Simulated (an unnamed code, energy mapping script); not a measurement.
# Spin model of NbSeS monolayer from collinear orders, part 2 of 2

How strongly do the moments of NbSeS monolayer couple under LDA+U (1.65 eV)? The plan is to run several orders and fit a Heisenberg model.

LDA with U = 1.65 eV on Nb d, ortho-atomic projectors; plane waves, U on orthogonalised atomic orbitals unless named otherwise, collinear spin, no spin–orbit coupling.

So far. Step 4 (Compensated +− start in cell A (6 atoms)): The run ends weakly magnetic, not as typed: a moment turned or collapsed in the SCF or in the program's search for a lower state. Step 5 (Run 3 (parallel; cell B, 9 atoms)): The run ends ferromagnetic. For each magnetic atom its energy differs from the parallel run of the first cell by 0.40 meV, an error that one common reference would have brought in.

**6. Run 4 (uncompensated ++−; cell B, 9 atoms)**

Reversing part of the moments probes the couplings between the two sets.

Input file input.yaml:

```yaml
crystal:
  lattice:
    - [-5.0e-07, 5.951598253, 0.0]
    - [-5.154236031, 8.927396946, 0.0]
    - [0.0, 0.0, 18.228785]
  atoms:
    - { symbol: Nb, position: [0.0, 0.0, 0.505791], spin: 1.0 }
    - { symbol: Nb, position: [0.0, 0.333333333, 0.505791], spin: 1.0 }
    - { symbol: Nb, position: [0.0, 0.666666667, 0.505791], spin: -1.0 }
    - { symbol: Se, position: [0.333333333, 0.0, 0.411437] }
    - { symbol: Se, position: [0.333333333, 0.333333334, 0.411437] }
    - { symbol: Se, position: [0.333333333, 0.666666667, 0.411437] }
    - { symbol: S, position: [0.333333333, 0.0, 0.588563] }
    - { symbol: S, position: [0.333333333, 0.333333334, 0.588563] }
    - { symbol: S, position: [0.333333333, 0.666666667, 0.588563] }
magnetization:
  spin_polarized: true
kpoints:
  mp_grid: { grid: [13, 13, 1] }
hamiltonian:
  xc: lda
  hubbard:
    sites:
      - { species: Nb, l: d, u_eff: 1.65 }
      - { site: 0, l: d, u_eff: 1.65, starting_ns: [{ spin: up, occupation_matrix: nb1_major }, { spin: down, occupation_matrix: nb1_minor }] }
      - { site: 1, l: d, u_eff: 1.65, starting_ns: [{ spin: up, occupation_matrix: nb1_major }, { spin: down, occupation_matrix: nb1_minor }] }
      - { site: 2, l: d, u_eff: 1.65, starting_ns: [{ spin: up, occupation_matrix: nb1_minor }, { spin: down, occupation_matrix: nb1_major }] }
    projectors: ortho-atomic
    occupation_matrices:
      nb1_major:
        matrix:
          - [0.512, 0.0, 0.0, 0.0, 0.0]
          - [0.0, 0.438, 0.0, 0.0, -0.009]
          - [0.0, 0.0, 0.438, -0.009, 0.0]
          - [0.0, 0.0, -0.009, 0.506, 0.0]
          - [0.0, -0.009, 0.0, 0.0, 0.506]
      nb1_minor:
        matrix:
          - [0.225, 0.0, 0.0, 0.0, 0.0]
          - [0.0, 0.417, 0.0, 0.0, 0.0]
          - [0.0, 0.0, 0.417, 0.0, 0.0]
          - [0.0, 0.0, 0.0, 0.299, 0.0]
          - [0.0, 0.0, 0.0, 0.0, 0.299]
scf:
  occupations: { method: fermi_dirac, width: 0.05 }
output:
  eigenvalues: true
```

On the command line:

```
dft run input.yaml --threads 4 --pin off --max-ram 8192MiB --backend cpu --events-out ev --progress --plain --runs-dir out
```

Numbers of over 12 decimals in the logs are rounded to 6 here.

Log:

```text
[...]
Crystal: 9 atoms, lattice volume = 559.185 Å³
Basis set: ecut = 420 eV, 10813 PW (Γ)
Bands: 65, of which v1, the nominal top of the filled ones, is band 53 counted from 1 (52 counted from 0)
Symmetry: 6 space group operations
[...]
k-points: 21 of 169 (time reversal used)
[...]
Starting moments: Σ|m| = 3 μB on 3 of 9 sites
[...]
k-point 1 ↑: bands = [... 49 lower, -1.8298, -1.7266, -0.6566, -0.6457, -0.2026, 0.8248, 0.8342, 1.9985, ... 8 higher]
  k-point 2 ↑: bands = [... 49 lower, -1.9443, -1.6240, -0.8165, -0.7552, -0.2812, 1.0088, 1.0590, 1.8475, ... 8 higher]
  k-point 20 ↓: bands = [... 49 lower, -1.7305, -1.7305, -0.6164, -0.6163, -0.5559, 2.1201, 2.1223, 2.1223, ... 8 higher]
Occupation matrices written to <dir>
[key lines of the parts left out:]
SCF converged after 30 iterations
Magnetization: 2.3490 μB (53.6745 up, 51.3255 down)
Free energy (F): -32088.589351 eV
Fermi energy:    -0.577431 eV
```

Run time: 3.4 min. Hardware: 4 threads of Arm Neoverse N1, shared host; peak memory 2 GiB.

The run ends ferromagnetic, not as typed: a moment turned or collapsed in the SCF or in the program's search for a lower state.

**7. Order 5: parallel, cell C of 9 atoms**

A new cell needs its own zero of energy.

This run holds the same structure in another cell (a 5.952 → 3.436 Å, γ 30.0 → 120.0°).

Input file input.yaml:

```yaml
crystal:
  lattice:
    - [3.436156854, 2.89e-07, 0.0]
    - [-5.154236031, 8.927396946, 0.0]
    - [0.0, 0.0, 18.228785]
  atoms:
    - { symbol: Nb, position: [0.0, 0.0, 0.505791], spin: 1.0 }
    - { symbol: Nb, position: [0.0, 0.333333333, 0.505791], spin: 1.0 }
    - { symbol: Nb, position: [0.0, 0.666666667, 0.505791], spin: 1.0 }
    - { symbol: Se, position: [0.333333333, 0.222222222, 0.411437] }
    - { symbol: Se, position: [0.333333333, 0.555555556, 0.411437] }
    - { symbol: Se, position: [0.333333333, 0.888888889, 0.411437] }
    - { symbol: S, position: [0.333333333, 0.222222222, 0.588563] }
    - { symbol: S, position: [0.333333333, 0.555555556, 0.588563] }
    - { symbol: S, position: [0.333333333, 0.888888889, 0.588563] }
magnetization:
  spin_polarized: true
kpoints:
  mp_grid: { grid: [15, 5, 1] }
hamiltonian:
  xc: lda
  hubbard:
    sites:
      - { species: Nb, l: d, u_eff: 1.65 }
      - { site: 0, l: d, u_eff: 1.65, starting_ns: [{ spin: up, occupation_matrix: nb1_major }, { spin: down, occupation_matrix: nb1_minor }] }
      - { site: 1, l: d, u_eff: 1.65, starting_ns: [{ spin: up, occupation_matrix: nb1_major }, { spin: down, occupation_matrix: nb1_minor }] }
      - { site: 2, l: d, u_eff: 1.65, starting_ns: [{ spin: up, occupation_matrix: nb1_major }, { spin: down, occupation_matrix: nb1_minor }] }
    projectors: ortho-atomic
    occupation_matrices:
      nb1_major:
        matrix:
          - [0.512, 0.0, 0.0, 0.0, 0.0]
          - [0.0, 0.438, 0.0, 0.0, -0.009]
          - [0.0, 0.0, 0.438, -0.009, 0.0]
          - [0.0, 0.0, -0.009, 0.506, 0.0]
          - [0.0, -0.009, 0.0, 0.0, 0.506]
      nb1_minor:
        matrix:
          - [0.225, 0.0, 0.0, 0.0, 0.0]
          - [0.0, 0.417, 0.0, 0.0, 0.0]
          - [0.0, 0.0, 0.417, 0.0, 0.0]
          - [0.0, 0.0, 0.0, 0.299, 0.0]
          - [0.0, 0.0, 0.0, 0.0, 0.299]
scf:
  occupations: { method: fermi_dirac, width: 0.05 }
output:
  eigenvalues: true
```

Log:

```text
[...]
Crystal: 9 atoms, lattice volume = 559.185 Å³
Basis set: ecut = 420 eV, 10857 PW (Γ)
Bands: 65, of which v1, the nominal top of the filled ones, is band 53 counted from 1 (52 counted from 0)
Symmetry: 6 space group operations
[...]
k-points: 24 of 75 (time reversal used)
[...]
Starting moments: Σ|m| = 3 μB on 3 of 9 sites
[...]
k-point 1 ↑: bands = [... 49 lower, -1.7689, -1.6812, -1.3132, -1.1325, -0.2401, 1.4782, 1.5290, 1.5993, ... 8 higher]
  k-point 2 ↑: bands = [... 49 lower, -1.6731, -1.6114, -1.1915, -0.7724, -0.4344, 1.4921, 1.5056, 1.6574, ... 8 higher]
  k-point 23 ↓: bands = [... 49 lower, -1.8363, -1.8363, -0.4874, -0.4874, -0.1949, 2.0113, 2.2400, 2.2400, ... 8 higher]
Occupation matrices written to <dir>
[key lines of the parts left out:]
SCF converged after 20 iterations
Magnetization: 2.3802 μB (53.6901 up, 51.3099 down)
Free energy (F): -32088.589326 eV
Fermi energy:    -0.577624 eV
```

The job ended after 2.7 min (4 threads; peak memory 2 GiB; 10 min of CPU time).

The run ends ferromagnetic. For each magnetic atom its energy differs from the parallel run of the first cell by 0.21 meV, an error that one common reference would have brought in.

**8. Run 6 (uncompensated ++−; cell C, 9 atoms)**

Reversing part of the moments probes the couplings between the two sets.

input.yaml: that of step 7 with these lines changed.

```diff
@@ -8,3 +8,3 @@
     - { symbol: Nb, position: [0.0, 0.333333333, 0.505791], spin: 1.0 }
-    - { symbol: Nb, position: [0.0, 0.666666667, 0.505791], spin: 1.0 }
+    - { symbol: Nb, position: [0.0, 0.666666667, 0.505791], spin: -1.0 }
     - { symbol: Se, position: [0.333333333, 0.222222222, 0.411437] }
@@ -26,3 +26,3 @@
       - { site: 1, l: d, u_eff: 1.65, starting_ns: [{ spin: up, occupation_matrix: nb1_major }, { spin: down, occupation_matrix: nb1_minor }] }
-      - { site: 2, l: d, u_eff: 1.65, starting_ns: [{ spin: up, occupation_matrix: nb1_major }, { spin: down, occupation_matrix: nb1_minor }] }
+      - { site: 2, l: d, u_eff: 1.65, starting_ns: [{ spin: up, occupation_matrix: nb1_minor }, { spin: down, occupation_matrix: nb1_major }] }
     projectors: ortho-atomic
```

Log:

```text
Engine: dft, aarch64-unknown-linux-gnu
Pseudopotentials: kind: paw
Pseudopotential: Nb, paw, valence charge 13, recommended cutoff 420 eV (normal), Nb.paw
Pseudopotential: Se, paw, valence charge 16, recommended cutoff 420 eV (normal), Se.paw
Pseudopotential: S, paw, valence charge 6, recommended cutoff 420 eV (normal), S.paw
Functional definition: SPW92
  exchange = slater_x
  correlation = pw_c
Crystal: 9 atoms, lattice volume = 559.185 Å³
Basis set: ecut = 420 eV, 10857 PW (Γ)
[...]
point 4 (+, 2.6e-2 eV away): F - F(close) = -3.846e-4 eV
  point 5 (-, 4.0e-4 eV away): F - F(close) = -8.268e-5 eV
  point 6 (-, 1.6e-3 eV away): F - F(close) = -3.643e-4 eV
  point 7 (-, 6.4e-3 eV away): F - F(close) = -1.655e-3 eV
  point 8 (-, 2.6e-2 eV away): F - F(close) = -6.774e-3 eV
  point 9 (-, 1.0e-1 eV away): F - F(close) = -1.609e-2 eV
  point 10 (-, 4.1e-1 eV away): F - F(close) = +9.950e-3 eV
[...]
Starting moments: Σ|m| = 3 μB on 3 of 9 sites; this step starts from the density that it was given
[...]
SCF 2 converged in 23 iterations: F = -32088.589326 eV  dr2 = 3.83e-9
[...]
```

The job ended after 9.2 min (4 threads; peak memory 2.5 GiB).

The run was stopped unfinished when the time set aside for it ran out, so what it printed is not taken as a result.

**9. Run 7 (parallel; cell D, 12 atoms)**

A new cell needs its own zero of energy.

Input file input.yaml:

```yaml
crystal:
  lattice:
    - [-5.0e-07, 5.951598253, 0.0]
    - [-6.872314708, 11.903195928, 0.0]
    - [0.0, 0.0, 18.228785]
  atoms:
    - { symbol: Nb, position: [0.0, 0.0, 0.505791], spin: 1.0 }
    - { symbol: Nb, position: [0.0, 0.25, 0.505791], spin: 1.0 }
    - { symbol: Nb, position: [0.0, 0.5, 0.505791], spin: 1.0 }
    - { symbol: Nb, position: [0.0, 0.75, 0.505791], spin: 1.0 }
    - { symbol: Se, position: [0.333333333, 0.0, 0.411437] }
    - { symbol: Se, position: [0.333333333, 0.25, 0.411437] }
    - { symbol: Se, position: [0.333333333, 0.5, 0.411437] }
    - { symbol: Se, position: [0.333333333, 0.75, 0.411437] }
    - { symbol: S, position: [0.333333333, 0.0, 0.588563] }
    - { symbol: S, position: [0.333333333, 0.25, 0.588563] }
    - { symbol: S, position: [0.333333333, 0.5, 0.588563] }
    - { symbol: S, position: [0.333333333, 0.75, 0.588563] }
magnetization:
  spin_polarized: true
kpoints:
  mp_grid: { grid: [14, 7, 1] }
hamiltonian:
  xc: lda
  hubbard:
    sites:
      - { species: Nb, l: d, u_eff: 1.65 }
      - { site: 0, l: d, u_eff: 1.65, starting_ns: [{ spin: up, occupation_matrix: nb1_major }, { spin: down, occupation_matrix: nb1_minor }] }
      - { site: 1, l: d, u_eff: 1.65, starting_ns: [{ spin: up, occupation_matrix: nb1_major }, { spin: down, occupation_matrix: nb1_minor }] }
      - { site: 2, l: d, u_eff: 1.65, starting_ns: [{ spin: up, occupation_matrix: nb1_major }, { spin: down, occupation_matrix: nb1_minor }] }
      - { site: 3, l: d, u_eff: 1.65, starting_ns: [{ spin: up, occupation_matrix: nb1_major }, { spin: down, occupation_matrix: nb1_minor }] }
    projectors: ortho-atomic
    occupation_matrices:
      nb1_major:
        matrix:
          - [0.512, 0.0, 0.0, 0.0, 0.0]
          - [0.0, 0.438, 0.0, 0.0, -0.009]
          - [0.0, 0.0, 0.438, -0.009, 0.0]
          - [0.0, 0.0, -0.009, 0.506, 0.0]
          - [0.0, -0.009, 0.0, 0.0, 0.506]
      nb1_minor:
        matrix:
          - [0.225, 0.0, 0.0, 0.0, 0.0]
          - [0.0, 0.417, 0.0, 0.0, 0.0]
          - [0.0, 0.0, 0.417, 0.0, 0.0]
          - [0.0, 0.0, 0.0, 0.299, 0.0]
          - [0.0, 0.0, 0.0, 0.0, 0.299]
scf:
  occupations: { method: fermi_dirac, width: 0.05 }
output:
  eigenvalues: true
```

Log:

```text
[...]
Crystal: 12 atoms, lattice volume = 745.580 Å³
Basis set: ecut = 420 eV, 14497 PW (Γ)
Bands: 87, of which v1, the nominal top of the filled ones, is band 70 counted from 1 (69 counted from 0)
Symmetry: 8 space group operations
[...]
k-points: 32 of 98 (time reversal used)
[...]
Starting moments: Σ|m| = 4 μB on 4 of 12 sites
[...]
k-point 1 ↑: bands = [... 66 lower, -1.8346, -1.6856, -1.1664, -1.0481, -0.7926, -0.2279, 1.0209, 1.4576, ... 13 higher]
  k-point 2 ↑: bands = [... 66 lower, -1.6848, -1.5604, -1.1550, -0.9211, -0.6060, -0.3905, 0.7603, 1.3249, ... 13 higher]
  k-point 31 ↓: bands = [... 66 lower, -1.6016, -1.6016, -0.5211, -0.5211, -0.4588, -0.4588, 1.8447, 1.8447, ... 13 higher]
Occupation matrices written to <dir>
[key lines of the parts left out:]
SCF converged after 18 iterations
Magnetization: 3.1441 μB (71.5721 up, 68.4279 down)
Free energy (F): -42784.786007 eV
Fermi energy:    -0.577294 eV
```

The job ended after 5.7 min (4 threads; peak memory 4 GiB).

The run ends ferromagnetic. For each magnetic atom its energy differs from the parallel run of the first cell by 0.25 meV, an error that one common reference would have brought in.

**10. Compensated ++−− start in cell D (12 atoms)**

Reversing part of the moments probes the couplings between the two sets.

input.yaml: that of step 9 with these lines changed.

```diff
@@ -8,4 +8,4 @@
     - { symbol: Nb, position: [0.0, 0.25, 0.505791], spin: 1.0 }
-    - { symbol: Nb, position: [0.0, 0.5, 0.505791], spin: 1.0 }
-    - { symbol: Nb, position: [0.0, 0.75, 0.505791], spin: 1.0 }
+    - { symbol: Nb, position: [0.0, 0.5, 0.505791], spin: -1.0 }
+    - { symbol: Nb, position: [0.0, 0.75, 0.505791], spin: -1.0 }
     - { symbol: Se, position: [0.333333333, 0.0, 0.411437] }
@@ -29,4 +29,4 @@
       - { site: 1, l: d, u_eff: 1.65, starting_ns: [{ spin: up, occupation_matrix: nb1_major }, { spin: down, occupation_matrix: nb1_minor }] }
-      - { site: 2, l: d, u_eff: 1.65, starting_ns: [{ spin: up, occupation_matrix: nb1_major }, { spin: down, occupation_matrix: nb1_minor }] }
-      - { site: 3, l: d, u_eff: 1.65, starting_ns: [{ spin: up, occupation_matrix: nb1_major }, { spin: down, occupation_matrix: nb1_minor }] }
+      - { site: 2, l: d, u_eff: 1.65, starting_ns: [{ spin: up, occupation_matrix: nb1_minor }, { spin: down, occupation_matrix: nb1_major }] }
+      - { site: 3, l: d, u_eff: 1.65, starting_ns: [{ spin: up, occupation_matrix: nb1_minor }, { spin: down, occupation_matrix: nb1_major }] }
     projectors: ortho-atomic
```

Log:

```text
[...]
Crystal: 12 atoms, lattice volume = 745.580 Å³
Basis set: ecut = 420 eV, 14497 PW (Γ)
Bands: 87, of which v1, the nominal top of the filled ones, is band 70 counted from 1 (69 counted from 0)
Symmetry: 2 space group operations
[...]
k-points: 32 of 98 (time reversal used)
[...]
Starting moments: Σ|m| = 4 μB on 4 of 12 sites
[...]
k-point 1 ↑: bands = [... 66 lower, -1.7458, -1.6085, -0.8206, -0.7410, -0.4324, 0.0952, 1.4328, 1.7217, ... 13 higher]
  k-point 2 ↑: bands = [... 66 lower, -1.6192, -1.5107, -0.8185, -0.5933, -0.2498, -0.0622, 1.1928, 1.5715, ... 13 higher]
  k-point 31 ↓: bands = [... 66 lower, -1.6511, -1.6511, -0.8829, -0.8829, -0.8298, -0.8298, 1.5920, 1.5920, ... 13 higher]
Occupation matrices written to <dir>
[key lines of the parts left out:]
SCF converged after 27 iterations
Magnetization: 0.0000 μB (70.0000 up, 70.0000 down)
Free energy (F): -42784.702547 eV
Fermi energy:    -0.706645 eV
```

It took 4.3 min on 4 threads; peak memory 3.7 GiB; 17 min of CPU time.

The run ends non-magnetic, not as typed: a moment turned or collapsed in the SCF or in the program's search for a lower state.

**11. From energies to couplings**

Each energy difference is a sum of couplings weighted by the pairs that the order reverses. A few near shells are fitted to the differences by least squares. Energies are those extrapolated to zero occupation width, not the free energies F.

The orders that converged (zero: parallel moments in the same cell):

```
                                                   order  atoms  energy (meV a magnetic atom)  moments (μB)  moments kept as typed
                                      parallel in cell A      6                          0.00          0.45                    yes
 compensated +− in cell A (typed; ended weakly magnetic)      6                         22.77          0.07                     no
                                      parallel in cell B      9                          0.00          0.45                    yes
uncompensated ++− in cell B (typed; ended ferromagnetic)      9                          0.00          0.45                     no
                                      parallel in cell C      9                          0.00          0.45                    yes
                                      parallel in cell D     12                          0.00          0.45                    yes
  compensated ++−− in cell D (typed; ended non-magnetic)     12                         26.78          0.00                     no
```

No pair of orders in one cell converged with its signs kept, so no coupling can be fitted.

**12. Outcome**

```
couplings : not obtained
```

What this shows: No pair of a parallel and an opposed order came out as typed: 1 of 8 runs did not finish, and those that did end ferromagnetic, weakly magnetic and non-magnetic. That shows what these starts end on, not which order is the ground state.

[Logs and program files are shortened in this print: banners, set-up blocks, solver, clock and traceback lines can be left out without a mark of their own.]

[Logs are printed without paths, hosts, clocks, repeated set-up lines and the standing remarks that a program may print on its own settings, such as how far it seeks lower states.]

[Hosts, paths, dates, database ids (printed as entryN), source tags and the programs' standing remarks are cut or masked in the printed files.]

[Where a cell is said to come from a database of computed structures, the database is the Materials Project.]
